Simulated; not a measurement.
**EuFe2As2: which magnetic order is lowest**

A self-consistent run ends on one state, which hangs on the start. Several orders of EuFe2As2 are therefore started and their energies compared.

Calculated with an electronic-structure code; LDA with U = 6 eV on Eu f; plane-wave spin-polarised DFT, collinear, default PAW files, self-consistent single point.

This is a report of a sequence of runs, with most program output left out.

## Step 1: The starting structure

It takes space group I4/mmm (No. 139, tetragonal). Conventional cell: a = 3.906 Å, b = 3.906 Å, c = 12.125 Å, α = 90.00°, β = 90.00°, γ = 90.00°. Eu has 8 As at 3.23 Å and 8 Fe at 3.61 Å nearest. Nearest to Fe lie 4 As at 2.38 Å and 4 Fe at 2.76 Å and 4 Eu at 3.61 Å. Nearest to As lie 4 Fe at 2.38 Å and 4 Eu at 3.23 Å. Farther neighbours are not listed.

## Step 2: Order 1, typed as ferro +++

The density is converged from the given moments; the state reached depends on that start.

All moments start parallel, the simplest order.

File input.yaml:

```yaml
crystal:
  lattice:
    - [-1.9531, 1.9531, 6.06235]
    - [1.9531, -1.9531, 6.06235]
    - [1.9531, 1.9531, -6.06235]
  atoms:
    - { symbol: Eu, position: [0.0, 0.0, 0.0], spin: 7.0 }
    - { symbol: Fe, position: [0.25, 0.75, 0.5], spin: 2.8 }
    - { symbol: Fe, position: [0.75, 0.25, 0.5], spin: 2.8 }
    - { symbol: As, position: [0.3625, 0.3625, 0.0] }
    - { symbol: As, position: [0.6375, 0.6375, 0.0] }
magnetization:
  spin_polarized: true
kpoints:
  mp_grid: { grid: [14, 14, 14] }
hamiltonian:
  xc: lda
  hubbard:
    sites: [{ species: Eu, l: f, u_eff: 6.0 }]
    projectors: ortho-atomic
scf:
  occupations: { method: fermi_dirac, width: 0.1 }
  lower_state_search: "off"
checkpoint:
  write: ground.run
  compress: false
  write_wavefunctions: false
  write_every: 100000
```

Command:

```
$ dft run input.yaml --threads 4 --pin off --max-ram 8192MiB --backend cpu --events-out ev --progress --plain --runs-dir out
```

It took 1.9 min on 4 threads of Arm Neoverse V1, shared host; peak memory 2 GiB.

Site moment by atom:

| atom | site moment (μB) |
| --- | --- |
| Eu1 | 6.93 |
| Fe2 | 0.49 |
| Fe3 | 0.49 |
| As4 | -0.03 |
| As5 | -0.03 |

The run ends ferromagnetic, with moments up to 6.93 μB.

## Step 3: Order 2, typed as ferri ++−

Now an order with opposed moments, at the same cutoff and smearing.

Changes to input.yaml since step 2:

```diff
@@ -8,3 +8,3 @@
     - { symbol: Fe, position: [0.25, 0.75, 0.5], spin: 2.8 }
-    - { symbol: Fe, position: [0.75, 0.25, 0.5], spin: 2.8 }
+    - { symbol: Fe, position: [0.75, 0.25, 0.5], spin: -2.8 }
     - { symbol: As, position: [0.3625, 0.3625, 0.0] }
```

Wall time 2.8 min (4 threads); peak memory 2.1 GiB.

Site moment by atom:

| atom | site moment (μB) |
| --- | --- |
| Eu1 | 6.93 |
| Fe2 | 1.21 |
| Fe3 | -1.18 |
| As4 | -0.01 |
| As5 | -0.01 |

The run ends ferrimagnetic, with moments up to 6.93 μB, 3.19 meV an atom below the first run in free energy.

## Step 4: Run 3 (antiferro q=(0,1/2,0) +−+−−+)

Wavevectors q are in fractions of the reciprocal vectors of the first cell as typed.

This order needs a doubled cell of 10 atoms.

input.yaml, the sections that differ from step 3:

```yaml
crystal:
  lattice:
    - [-1.9531, 1.9531, 6.06235]
    - [3.9062, -3.9062, 12.1247]
    - [1.9531, 1.9531, -6.06235]
  atoms:
    - { symbol: Eu, position: [0.0, 0.0, 0.0], spin: 7.0 }
    - { symbol: Eu, position: [0.0, 0.5, 0.0], spin: -7.0 }
    - { symbol: Fe, position: [0.25, 0.375, 0.5], spin: 2.8 }
    - { symbol: Fe, position: [0.25, 0.875, 0.5], spin: -2.8 }
    - { symbol: Fe, position: [0.75, 0.125, 0.5], spin: -2.8 }
    - { symbol: Fe, position: [0.75, 0.625, 0.5], spin: 2.8 }
    - { symbol: As, position: [0.3625, 0.18125, 0.0] }
    - { symbol: As, position: [0.3625, 0.68125, 0.0] }
    - { symbol: As, position: [0.6375, 0.31875, 0.0] }
    - { symbol: As, position: [0.6375, 0.81875, 0.0] }
kpoints:
  mp_grid: { grid: [14, 7, 14] }
# magnetization, hamiltonian, scf, checkpoint: as in step 3
```

Wall time 6.3 min (4 threads); peak memory 7.7 GiB; 25 min of CPU time.

Site moment by atom:

| atom | site moment (μB) |
| --- | --- |
| Eu1 | 6.92 |
| Eu2 | -6.92 |
| Fe3 | 1.17 |
| Fe4 | -1.17 |
| Fe5 | -1.17 |
| Fe6 | 1.17 |
| As7 | 0.02 |
| As8 | -0.02 |
| As9 | -0.02 |
| As10 | 0.02 |

The run ends antiferromagnetic, with moments up to 6.92 μB, 5.81 meV an atom below the first run in free energy.

## Step 5: Start 4: antiferro q=(1/2,1/2,1/2) +−+−+−

A self-consistent run from these starting moments shows which magnetic state they lead to.

The cell is doubled to 10 atoms to hold this order.

This run holds the same structure in another cell (a 6.662 → 13.324 Å, b 13.324 → 12.125 Å, c 6.662 → 3.906 Å, α 145.9 → 90.0°, β 145.9 → 73.0°, γ 49.0 → 24.5°).

input.yaml, the sections that differ from step 4:

```yaml
crystal:
  lattice:
    - [-3.9062, 3.9062, 12.1247]
    - [0.0, 0.0, 12.1247]
    - [0.0, 3.9062, 0.0]
  atoms:
    - { symbol: Eu, position: [0.0, 0.0, 0.0], spin: 7.0 }
    - { symbol: Eu, position: [0.5, 0.0, 0.0], spin: -7.0 }
    - { symbol: Fe, position: [0.5, 0.75, 0.5], spin: 2.8 }
    - { symbol: Fe, position: [0.0, 0.75, 0.5], spin: -2.8 }
    - { symbol: Fe, position: [0.0, 0.25, 0.5], spin: 2.8 }
    - { symbol: Fe, position: [0.5, 0.25, 0.5], spin: -2.8 }
    - { symbol: As, position: [0.0, 0.3625, 0.0] }
    - { symbol: As, position: [0.5, 0.3625, 0.0] }
    - { symbol: As, position: [0.0, 0.6375, 0.0] }
    - { symbol: As, position: [0.5, 0.6375, 0.0] }
kpoints:
  mp_grid: { grid: [7, 14, 14] }
# magnetization, hamiltonian, scf, checkpoint: as in step 4
```

Wall time 5.5 min (4 threads); peak memory 4 GiB; 22 min of CPU time.

The run ends antiferromagnetic, with moments up to 6.92 μB, 0.798 meV an atom above the first run in free energy.

## Step 6: Start 5: antiferro q=(1/2,1/2,1/2) +−+−−+

This order needs a doubled cell of 10 atoms.

Changes to input.yaml since step 5:

```diff
@@ -10,4 +10,4 @@
     - { symbol: Fe, position: [0.0, 0.75, 0.5], spin: -2.8 }
-    - { symbol: Fe, position: [0.0, 0.25, 0.5], spin: 2.8 }
-    - { symbol: Fe, position: [0.5, 0.25, 0.5], spin: -2.8 }
+    - { symbol: Fe, position: [0.0, 0.25, 0.5], spin: -2.8 }
+    - { symbol: Fe, position: [0.5, 0.25, 0.5], spin: 2.8 }
     - { symbol: As, position: [0.0, 0.3625, 0.0] }
```

Run time: 4.3 min. Hardware: 4 threads; peak memory 6.3 GiB; 17 min of CPU time.

The run ends antiferromagnetic, with moments up to 6.93 μB, 1.16 meV an atom below the first run in free energy.

## Step 7: Start 6: antiferro q=(0,0,1/2) +−+−−+

This order needs a doubled cell of 10 atoms.

This run holds the same structure in another cell (a 13.324 → 6.662 Å, b 12.125 → 6.662 Å, c 3.906 → 13.324 Å, α 90.0 → 145.9°, β 73.0 → 145.9°, γ 24.5 → 49.0°).

input.yaml, the sections that differ from step 6:

```yaml
crystal:
  lattice:
    - [-1.9531, 1.9531, 6.06235]
    - [1.9531, -1.9531, 6.06235]
    - [3.9062, 3.9062, -12.1247]
  atoms:
    - { symbol: Eu, position: [0.0, 0.0, 0.0], spin: 7.0 }
    - { symbol: Eu, position: [0.0, 0.0, 0.5], spin: -7.0 }
    - { symbol: Fe, position: [0.25, 0.75, 0.25], spin: 2.8 }
    - { symbol: Fe, position: [0.25, 0.75, 0.75], spin: -2.8 }
    - { symbol: Fe, position: [0.75, 0.25, 0.25], spin: -2.8 }
    - { symbol: Fe, position: [0.75, 0.25, 0.75], spin: 2.8 }
    - { symbol: As, position: [0.3625, 0.3625, 0.0] }
    - { symbol: As, position: [0.3625, 0.3625, 0.5] }
    - { symbol: As, position: [0.6375, 0.6375, 0.0] }
    - { symbol: As, position: [0.6375, 0.6375, 0.5] }
kpoints:
  mp_grid: { grid: [14, 14, 7] }
# magnetization, hamiltonian, scf, checkpoint: as in step 6
```

Run time: 12 s. Hardware: 4 threads; peak memory 2.8 GiB.

The program refused the input before any cycle.

The program's message: “Error: memory limit exceeded: the `scf loop` phase needs 8.23 GiB against the run's memory maximum of 8.00 GiB; largest carriers: wavefunctions 4.74 GiB, hubbard atomic tables 2.37 GiB, non-local proj …”

The program's reason: memory limit exceeded: the `scf loop` phase needs 8.23 GiB against the run's memory maximum of 8.00 GiB.

## Step 8: The states side by side

Lowest of the starts tried; no proof of the ground state. Ranking, by row:

| typed order | final state | order kept | energy over the lowest (meV an atom) | energy (meV a magnetic atom) | largest moment (μB) | net moment (μB a cell) | atoms |
| --- | --- | --- | --- | --- | --- | --- | --- |
| antiferro q=(0,1/2,0) +-+--+ | antiferromagnetic | yes | 0 | 0 | 6.923 | 0 | 10 |
| ferri ++- | ferrimagnetic | yes | 2.622 | 4.371 | 6.928 | 7.11 | 5 |
| antiferro q=(1/2,1/2,1/2) +-+--+ | antiferromagnetic | yes | 4.656 | 7.759 | 6.925 | 0 | 10 |
| ferro +++ | ferromagnetic | yes | 5.815 | 9.691 | 6.927 | 8.031 | 5 |
| antiferro q=(1/2,1/2,1/2) +-+-+- | antiferromagnetic | yes | 6.612 | 11.02 | 6.922 | 0 | 10 |

## Step 9: What came out

* lowest state found: antiferromagnetic (typed antiferro q=(0,1/2,0) +−+−−+)
* largest site moment in that state: 6.92 μB
* net moment a cell in that state: 0 μB
* next state: ferrimagnetic, 4.37 meV a magnetic atom higher

**Reading.** Of the runs that finished, the antiferromagnetic state from the start «antiferro q=(0,1/2,0) +−+−−+» lies lowest, with moments up to 6.92 μB, 4.4 meV a magnetic atom below the next, a ferrimagnetic state. Not in the ranking, since the run did not finish: «antiferro q=(0,0,1/2) +−+−−+».

What this leaves open: Only free energies at a smearing of 0.1 eV are compared; with states at the Fermi level the differences shift at zero width. Only 5 distinct end states were reached, which is no proof of the ground state: further patterns and wavevectors are not in the ranking. The cell is a database entry; whether it is the phase that this substance takes at low temperature was not checked, so the results belong to this structure alone. The program's own search for lower states was off in the run that this rests on. The 4f shell is half filled, so it carries no orbital moment to first order.

[Logs and program files are shortened in this print: banners, set-up blocks, solver, clock and traceback lines can be left out without a mark of their own.]

[Logs are printed without paths, hosts, clocks, repeated set-up lines and the standing remarks that a program may print on its own settings, such as how far it seeks lower states.]

[Hosts, paths, dates, database ids (printed as entryN), source tags and the programs' standing remarks are cut or masked in the printed files.]

[Where a cell is said to come from a database of computed structures, the database is the Materials Project.]
